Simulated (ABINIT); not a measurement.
# Ag (Silver): electron-phonon coupling, part 3 of 5

How strong is the electron-phonon coupling in Ag (Silver)?

ABINIT 10.8.3; DFT LDA, scalar-relativistic, plane waves, PseudoDojo norm-conserving pseudopotentials.

So far. Step 3 (Relaxing the cell and atoms): The volume changes by -6.0 % in this run and stands -6.0 % from the first cell. Step 4 (Self-consistent run for the response): The cell stands at -0.74 GPa: the relaxation ran with a smoothed and higher cutoff, and the difference is a stress of the finite basis. The relaxed cell has a = 4.002 Å (conventional setting).

**7. Interpolated phonon bands**

anaddb transforms the dynamical matrices to force constants and back along the path; points of the mesh come back as solved, but for the sum rule and, in polar crystals, the LO-TO term at Γ; the rest is interpolation.

anaddb.abi

```
ddb_filepath "all_DDB"
output_file "anaddb.abo"
outdata_prefix "anaddb"
ifcflag 1
ngqpt 4 4 4
nqshft 1
q1shft 0.0 0.0 0.0
asr 1
chneut 0
dipdip 0
dipquad 0
quadquad 0
enunit 0
eivec 0
nph1l 62
qph1l 
    0.0 0.0 0.0 1.0
    0.05 0.0 0.05 1.0
    0.1 0.0 0.1 1.0
    0.15 0.0 0.15 1.0
    0.2 0.0 0.2 1.0
    0.25 0.0 0.25 1.0
    0.3 0.0 0.3 1.0
    0.35 0.0 0.35 1.0
    0.4 0.0 0.4 1.0
    0.45 0.0 0.45 1.0
    0.5 0.0 0.5 1.0
    0.5125 0.025 0.5125 1.0
    0.525 0.05 0.525 1.0
    0.5375 0.075 0.5375 1.0
    0.55 0.1 0.55 1.0
    0.5625 0.125 0.5625 1.0
    0.575 0.15 0.575 1.0
    0.5875 0.175 0.5875 1.0
    0.6 0.2 0.6 1.0
    0.6125 0.225 0.6125 1.0
    0.625 0.25 0.625 1.0
    0.375 0.375 0.75 1.0
    0.3375 0.3375 0.675 1.0
    0.3 0.3 0.6 1.0
    0.2625 0.2625 0.525 1.0
    0.225 0.225 0.45 1.0
    0.1875 0.1875 0.375 1.0
    0.15 0.15 0.3 1.0
    0.1125 0.1125 0.225 1.0
    0.075 0.075 0.15 1.0
    0.0375 0.0375 0.075 1.0
    0.0 0.0 0.0 1.0
    0.05 0.05 0.05 1.0
    0.1 0.1 0.1 1.0
    0.15 0.15 0.15 1.0
    0.2 0.2 0.2 1.0
    0.25 0.25 0.25 1.0
    0.3 0.3 0.3 1.0
    0.35 0.35 0.35 1.0
    0.4 0.4 0.4 1.0
    0.45 0.45 0.45 1.0
    0.5 0.5 0.5 1.0
    0.5 0.475 0.525 1.0
    0.5 0.45 0.55 1.0
    0.5 0.425 0.575 1.0
    0.5 0.4 0.6 1.0
    0.5 0.375 0.625 1.0
    0.5 0.35 0.65 1.0
    0.5 0.325 0.675 1.0
    0.5 0.3 0.7 1.0
    0.5 0.275 0.725 1.0
    0.5 0.25 0.75 1.0
    0.5 0.225 0.725 1.0
    0.5 0.2 0.7 1.0
    0.5 0.175 0.675 1.0
    0.5 0.15 0.65 1.0
    0.5 0.125 0.625 1.0
    0.5 0.1 0.6 1.0
    0.5 0.075 0.575 1.0
    0.5 0.05 0.55 1.0
    0.5 0.025 0.525 1.0
    0.5 0.0 0.5 1.0
```

mrgddb.in

```
all_DDB
merged
8
dfpt_gammao_DDB
dfpt_qo_DS1_DDB
dfpt_qo_DS2_DDB
dfpt_qo_DS3_DDB
dfpt_qo_DS4_DDB
dfpt_qo_DS5_DDB
dfpt_qo_DS6_DDB
dfpt_qo_DS7_DDB
```

Started as:

```sh
$ mrgddb < mrgddb.in > mrgddb.log
$ OMP_NUM_THREADS=1 anaddb anaddb.abi > anaddb.log
```

Numbers of over 12 decimals in the logs are rounded to 6 here.

anaddb.abo, the main output file:

```text
[banners, grids, parts of the stress and lines that vanish by symmetry left out]
-outvars_anaddb: echo values of input variables ----------------------

 Flags :
[...]
Phonon wavevector (reduced coordinates) :  0.00000  0.00000  0.00000
 Phonon energies in Hartree :
[...]
Phonon frequencies in cm-1    :
-  0.000000E+00  0.000000E+00  0.000000E+00
[...]
Phonon wavevector (reduced coordinates) :  0.05000  0.00000  0.05000
 Phonon energies in Hartree :
[...]
Phonon frequencies in cm-1    :
-  1.829334E+01  1.829334E+01  3.127968E+01
[...]
Phonon wavevector (reduced coordinates) :  0.10000  0.00000  0.10000
 Phonon energies in Hartree :
[...]
Phonon frequencies in cm-1    :
-  3.659070E+01  3.659070E+01  6.179283E+01
[...]
Phonon wavevector (reduced coordinates) :  0.15000  0.00000  0.15000
 Phonon energies in Hartree :
[...]
Phonon frequencies in cm-1    :
-  5.449760E+01  5.449760E+01  9.057501E+01
[...]
Phonon wavevector (reduced coordinates) :  0.20000  0.00000  0.20000
 Phonon energies in Hartree :
[...]
Phonon frequencies in cm-1    :
-  7.124099E+01  7.124099E+01  1.165153E+02
  Phonon wavevector (reduced coordinates) :  0.25000  0.00000  0.25000
 Phonon energies in Hartree :
[...]
Phonon frequencies in cm-1    :
-  8.605070E+01  8.605070E+01  1.386508E+02
  Phonon wavevector (reduced coordinates) :  0.30000  0.00000  0.30000
 Phonon energies in Hartree :
[...]
Phonon frequencies in cm-1    :
-  9.850166E+01  9.850166E+01  1.564613E+02
  Phonon wavevector (reduced coordinates) :  0.35000  0.00000  0.35000
 Phonon energies in Hartree :
[...]
Phonon frequencies in cm-1    :
-  1.085067E+02  1.085067E+02  1.699238E+02
  Phonon wavevector (reduced coordinates) :  0.40000  0.00000  0.40000
 Phonon energies in Hartree :
[...]
Phonon frequencies in cm-1    :
-  1.160159E+02  1.160159E+02  1.792981E+02
  Phonon wavevector (reduced coordinates) :  0.45000  0.00000  0.45000
 Phonon energies in Hartree :
[...]
Phonon frequencies in cm-1    :
-  1.207762E+02  1.207762E+02  1.848427E+02
  Phonon wavevector (reduced coordinates) :  0.50000  0.00000  0.50000
 Phonon energies in Hartree :
[...]
Phonon frequencies in cm-1    :
-  1.224216E+02  1.224216E+02  1.866822E+02
  Phonon wavevector (reduced coordinates) :  0.51250  0.02500  0.51250
 Phonon energies in Hartree :
[...]
Phonon frequencies in cm-1    :
-  1.222765E+02  1.226949E+02  1.864882E+02
  Phonon wavevector (reduced coordinates) :  0.52500  0.05000  0.52500
 Phonon energies in Hartree :
[...]
Phonon frequencies in cm-1    :
-  1.218436E+02  1.235082E+02  1.859081E+02
  Phonon wavevector (reduced coordinates) :  0.53750  0.07500  0.53750
 Phonon energies in Hartree :
[...]
Phonon frequencies in cm-1    :
-  1.211301E+02  1.248417E+02  1.849473E+02
[...]
Phonon wavevector (reduced coordinates) :  0.50000  0.17500  0.67500
 Phonon energies in Hartree :
[...]
Phonon frequencies in cm-1    :
-  1.198509E+02  1.399220E+02  1.696321E+02
  Phonon wavevector (reduced coordinates) :  0.50000  0.15000  0.65000
 Phonon energies in Hartree :
[...]
Phonon frequencies in cm-1    :
-  1.201996E+02  1.354547E+02  1.738233E+02
  Phonon wavevector (reduced coordinates) :  0.50000  0.12500  0.62500
 Phonon energies in Hartree :
[...]
Phonon frequencies in cm-1    :
-  1.206378E+02  1.315272E+02  1.775404E+02
  Phonon wavevector (reduced coordinates) :  0.50000  0.10000  0.60000
 Phonon energies in Hartree :
[...]
Phonon frequencies in cm-1    :
-  1.211299E+02  1.282492E+02  1.807110E+02
  Phonon wavevector (reduced coordinates) :  0.50000  0.07500  0.57500
 Phonon energies in Hartree :
[...]
Phonon frequencies in cm-1    :
-  1.216195E+02  1.256868E+02  1.832668E+02
  Phonon wavevector (reduced coordinates) :  0.50000  0.05000  0.55000
 Phonon energies in Hartree :
[...]
Phonon frequencies in cm-1    :
-  1.220384E+02  1.238651E+02  1.851451E+02
  Phonon wavevector (reduced coordinates) :  0.50000  0.02500  0.52500
 Phonon energies in Hartree :
[...]
Phonon frequencies in cm-1    :
-  1.223215E+02  1.227809E+02  1.862949E+02
  Phonon wavevector (reduced coordinates) :  0.50000  0.00000  0.50000
 Phonon energies in Hartree :
[...]
Phonon frequencies in cm-1    :
-  1.224216E+02  1.224216E+02  1.866822E+02
-
```

The job ended after 0.54 s (1 thread of Arm Neoverse V2, shared host).

Numbers from this step:

```
lowest frequency on the path : 0 cm⁻¹
```

Anaddb. Phonon branches along the path, in cm⁻¹:

```csv
point,branch 1,branch 2,branch 3
Γ,0,0,0
halfway,86,86,139
X,122,122,187
halfway,119,129,182
U,110,145,169
jump to K,110,145,169
halfway,62,96,147
Γ,0,0,0
halfway,56,56,137
L,82,82,190
halfway,97,123,176
W,119,155,155
halfway,121,132,178
X,122,122,187
```

The phonon branches as a text plot (rows in cm⁻¹):

```
    187 |           ***                         *****          **
    179 |         **   **                      *     **       *
    171 |        *       **                   *        *    **
    163 |                   ****                        *  *
    155 |       *          *                 *           **
    147 |                 * *   *                          *
    139 |      *         *                  *           *   **
    131 |              **    **  *                     *      *
    123 |           ***                               *   *******
    115 |    **   **   ***     *           *         *   *
    107 |        *        *                             *
     99 |       *          *    * **                * **
     91 |   *               *             *        ***
     83 |      *             **                 ****
     75 |                      * *            **
     67 |    **                     *        *
     60 |  *                    * **     *  *
     52 |   *                    *
     44 |                                  *
     36 |  *                      ****    *
     28 | *                         *   *
     20 | *                          *   *
     12 |                            *  *
      4 |*                            **
         Γ           X  U|K            Γ         L        W     X
```

All branches are real along the path.

**8. Density of states**

Sums over the zone need many more wavevectors than were solved, so the interpolation is sampled on a dense mesh.

anaddb.abi

```
ddb_filepath "all_DDB"
output_file "anaddb.abo"
outdata_prefix "anaddb"
ifcflag 1
ngqpt 4 4 4
nqshft 1
q1shft 0.0 0.0 0.0
asr 1
chneut 0
dipdip 0
dipquad 0
quadquad 0
prtdos 2
ng2qpt 19 19 19
dosdeltae 4.5563e-06
ntemper 11
temperinc 100.0
tempermin 0.0
```

Started as:

```sh
$ OMP_NUM_THREADS=1 anaddb anaddb.abi > anaddb.log
```

anaddb.abo, the main output file:

```text
[banners, grids, parts of the stress and lines that vanish by symmetry left out]
-outvars_anaddb: echo values of input variables ----------------------

 Flags :
     ifcflag         1
 Miscellaneous information :
         asr         1
      chneut         0
 Interatomic Force Constants Inputs :
      dipdip         0
     dipquad         0
    quadquad         0
      ifcana         0
      ifcout         0
 Description of grid 1 :
        brav         1
       ngqpt         4         4         4
      nqshft         1
      q1shft
                     0.00000000E+00  0.00000000E+00  0.00000000E+00
 Phonon DOS information :
   dosdeltae  4.55630000E-06
    dossmear  4.55633525E-06
 Description of grid 2 (Fourier interp. or BZ sampling):
      ng2qpt        19        19        19
      ngrids         4
      q2shft         0.00000000E+00  0.00000000E+00  0.00000000E+00

================================================================================

 read the DDB information and perform some checks

  ==== Info on the Cryst% object ====
 Real(R)+Recip(G) space primitive vectors, cartesian coordinates (Bohr,Bohr^-1):
 R(1)=  0.0000000  3.7815897  3.7815897  G(1)= -0.1322195  0.1322195  0.1322195
 R(2)=  3.7815897  0.0000000  3.7815897  G(2)=  0.1322195 -0.1322195  0.1322195
 R(3)=  3.7815897  3.7815897  0.0000000  G(3)=  0.1322195  0.1322195 -0.1322195
 Unit cell volume ucvol=  1.0815665E+02 bohr^3
 Angles (23,13,12)=  6.00000000E+01  6.00000000E+01  6.00000000E+01 degrees
 Time-reversal symmetry is present
 Reduced atomic positions [iatom, xred, symbol]:
    1)    0.0000000  0.0000000  0.0000000  Ag

 DDB file with 8 blocks has been read.

================================================================================

 Calculation of the interatomic forces

       Homogeneous q point set in the B.Z.
 Grid q points  :       64
  1)   0.00000000E+00  0.00000000E+00  0.00000000E+00
  2)   2.50000000E-01  0.00000000E+00  0.00000000E+00
  3)   5.00000000E-01  0.00000000E+00  0.00000000E+00
  4)  -2.50000000E-01  0.00000000E+00  0.00000000E+00
  5)   0.00000000E+00  2.50000000E-01  0.00000000E+00
  6)   2.50000000E-01  2.50000000E-01  0.00000000E+00
  7)   5.00000000E-01  2.50000000E-01  0.00000000E+00
  8)  -2.50000000E-01  2.50000000E-01  0.00000000E+00
  9)   0.00000000E+00  5.00000000E-01  0.00000000E+00
 10)   2.50000000E-01  5.00000000E-01  0.00000000E+00
 11)   5.00000000E-01  5.00000000E-01  0.00000000E+00
 12)  -2.50000000E-01  5.00000000E-01  0.00000000E+00
 13)   0.00000000E+00 -2.50000000E-01  0.00000000E+00
 14)   2.50000000E-01 -2.50000000E-01  0.00000000E+00
[...]
58)   2.50000000E-01  5.00000000E-01 -2.50000000E-01
 59)   5.00000000E-01  5.00000000E-01 -2.50000000E-01
 60)  -2.50000000E-01  5.00000000E-01 -2.50000000E-01
 61)   0.00000000E+00 -2.50000000E-01 -2.50000000E-01
 62)   2.50000000E-01 -2.50000000E-01 -2.50000000E-01
 63)   5.00000000E-01 -2.50000000E-01 -2.50000000E-01
 64)  -2.50000000E-01 -2.50000000E-01 -2.50000000E-01

 The interatomic forces have been obtained

================================================================================

 Calculation of phonon density of states

 Average speed of sound partial sums:     0.1135064011E-02 (at units)
-                                   =           2.4832 [km/s]

 Debye frequency from partial sums:     0.9285806158E-03 (Ha)
-                                 =     0.6109766947E+01 (THz)
-Debye temperature from partial sums:     0.2932225670E+03 (K)

 Average speed of sound:     0.1079603736E-02 (at units)
-                      =           2.3618 [km/s]

 Debye frequency from DOS:     0.8832093095E-03 (Ha)
-                        =     0.5811238092E+01 (THz)
-Debye temperature from DOS:     0.2788954416E+03 (K)

-
```

Elapsed: 0.64 s, on 1 thread.

This step gave:

| Item | Value |
| --- | --- |
| share of modes beyond 3i cm⁻¹ on the dense interpolated mesh | 0 |
| zero-point energy per atom | 22.49 meV |
| heat capacity at 300 K | 24.19 J/(mol atoms K) |
| vibrational entropy at 300 K | 40.36 J/(mol atoms K) |

Tetrahedra. The phonon density of states by wavenumber; read off at these points:

```csv
wavenumber (cm⁻¹),phonon density of states (1/cm⁻¹/cell)
0.0,0
10.0,8.0e-5
20.0,6.8e-4
30.0,0.00171
40.0,0.00327
50.0,0.0051
60.0,0.0079
70.0,0.0123
80.0,0.0209
90.0,0.0301
100.0,0.0313
110.0,0.0321
116.0,0.0328
120.0,0.0253
130.0,0.0188
140.0,0.0167
150.0,0.0109
160.0,0.0157
170.0,0.0424
172.0,0.0458
180.0,0.0185
190.0,0
```

Harmonic thermodynamic functions per atom, summed over the density of states scaled to three modes an atom; melting is ignored. Thermodynamic functions:

```csv
T (K),F_vib (meV/atom),S (J/mol-atom/K),C_V (J/mol-atom/K)
0,22.49,0,0
50,21.72,5.114,10.6
100,16.27,15.7,19.3
200,-8.44,30.71,23.31
300,-45.58,40.36,24.19
400,-91.21,47.37,24.52
500,-143.3,52.86,24.67
600,-200.4,57.37,24.75
700,-261.9,61.19,24.8
800,-327.1,64.5,24.84
900,-395.5,67.43,24.86
1000,-466.8,70.05,24.87
```

At 300 K the heat capacity has reached 97 % of the Dulong-Petit value.

**9. Levels on a dense mesh**

The coupling is a sum over pairs of states at the Fermi level and needs a much denser mesh than the density does.

nscf.abi

```
# bands on a dense mesh
iscf -2
getden_filepath "gso_DEN"
tolwfr 1.0d-16
nbdbuf 2
prtwf 1

# basis, mesh and filling
ecut 39.0
ngkpt 24 24 24
nshiftk 1
shiftk 0.0 0.0 0.0
istwfk *1
occopt 7
tsmear 0.01
nband 16
nstep 100
diemac 1000000.0
prtebands 0
prtgsr 0

# cell and atoms
acell 5.34797542 5.34797542 5.34797542
rprim 
    0.0 0.7071067812 0.7071067812
    0.7071067812 0.0 0.7071067812
    0.7071067812 0.7071067812 0.0
ntypat 1
znucl 47
natom 1
typat 1
xred 
    0.0 0.0 0.0
pp_dirpath "./pseudo"
pseudos "Ag.upf"
```

Started as:

```sh
$ OMP_NUM_THREADS=1 mpirun -n 16 abinit nscf.abi > nscf.log
```

nscf.abo, the main output file:

```text
[banners, grids, parts of the stress and lines that vanish by symmetry left out]
- input  file    -> nscf.abi
- output file    -> nscf.abo
- root for input  files -> nscfi
[...]
Symmetries : space group Fm -3 m (#225); Bravais cF (face-center cubic)
[...]
mpw =        1291          nfft =       32768          nkpt =         413
[...]
== DATASET  1 ==================================================================
[...]
cutoff_energies: {ecut:  39.0, pawecutdg:  -1.0, }
[...]
-outvars: echo values of variables after computation
            acell      5.3479754200E+00  5.3479754200E+00  5.3479754200E+00 Bohr
================================================================================
```

Elapsed: 7.6 s, on 16 MPI ranks.

[end of part 3 of 5]

[Host names and launcher messages were left out of these logs when they were recorded.]

[Logs are printed without paths, hosts, clocks, repeated set-up lines and the standing remarks that a program may print on its own settings, such as how far it seeks lower states.]

[Hosts, paths, dates, database ids (printed as entryN), source tags and the programs' standing remarks are cut or masked in the printed files.]
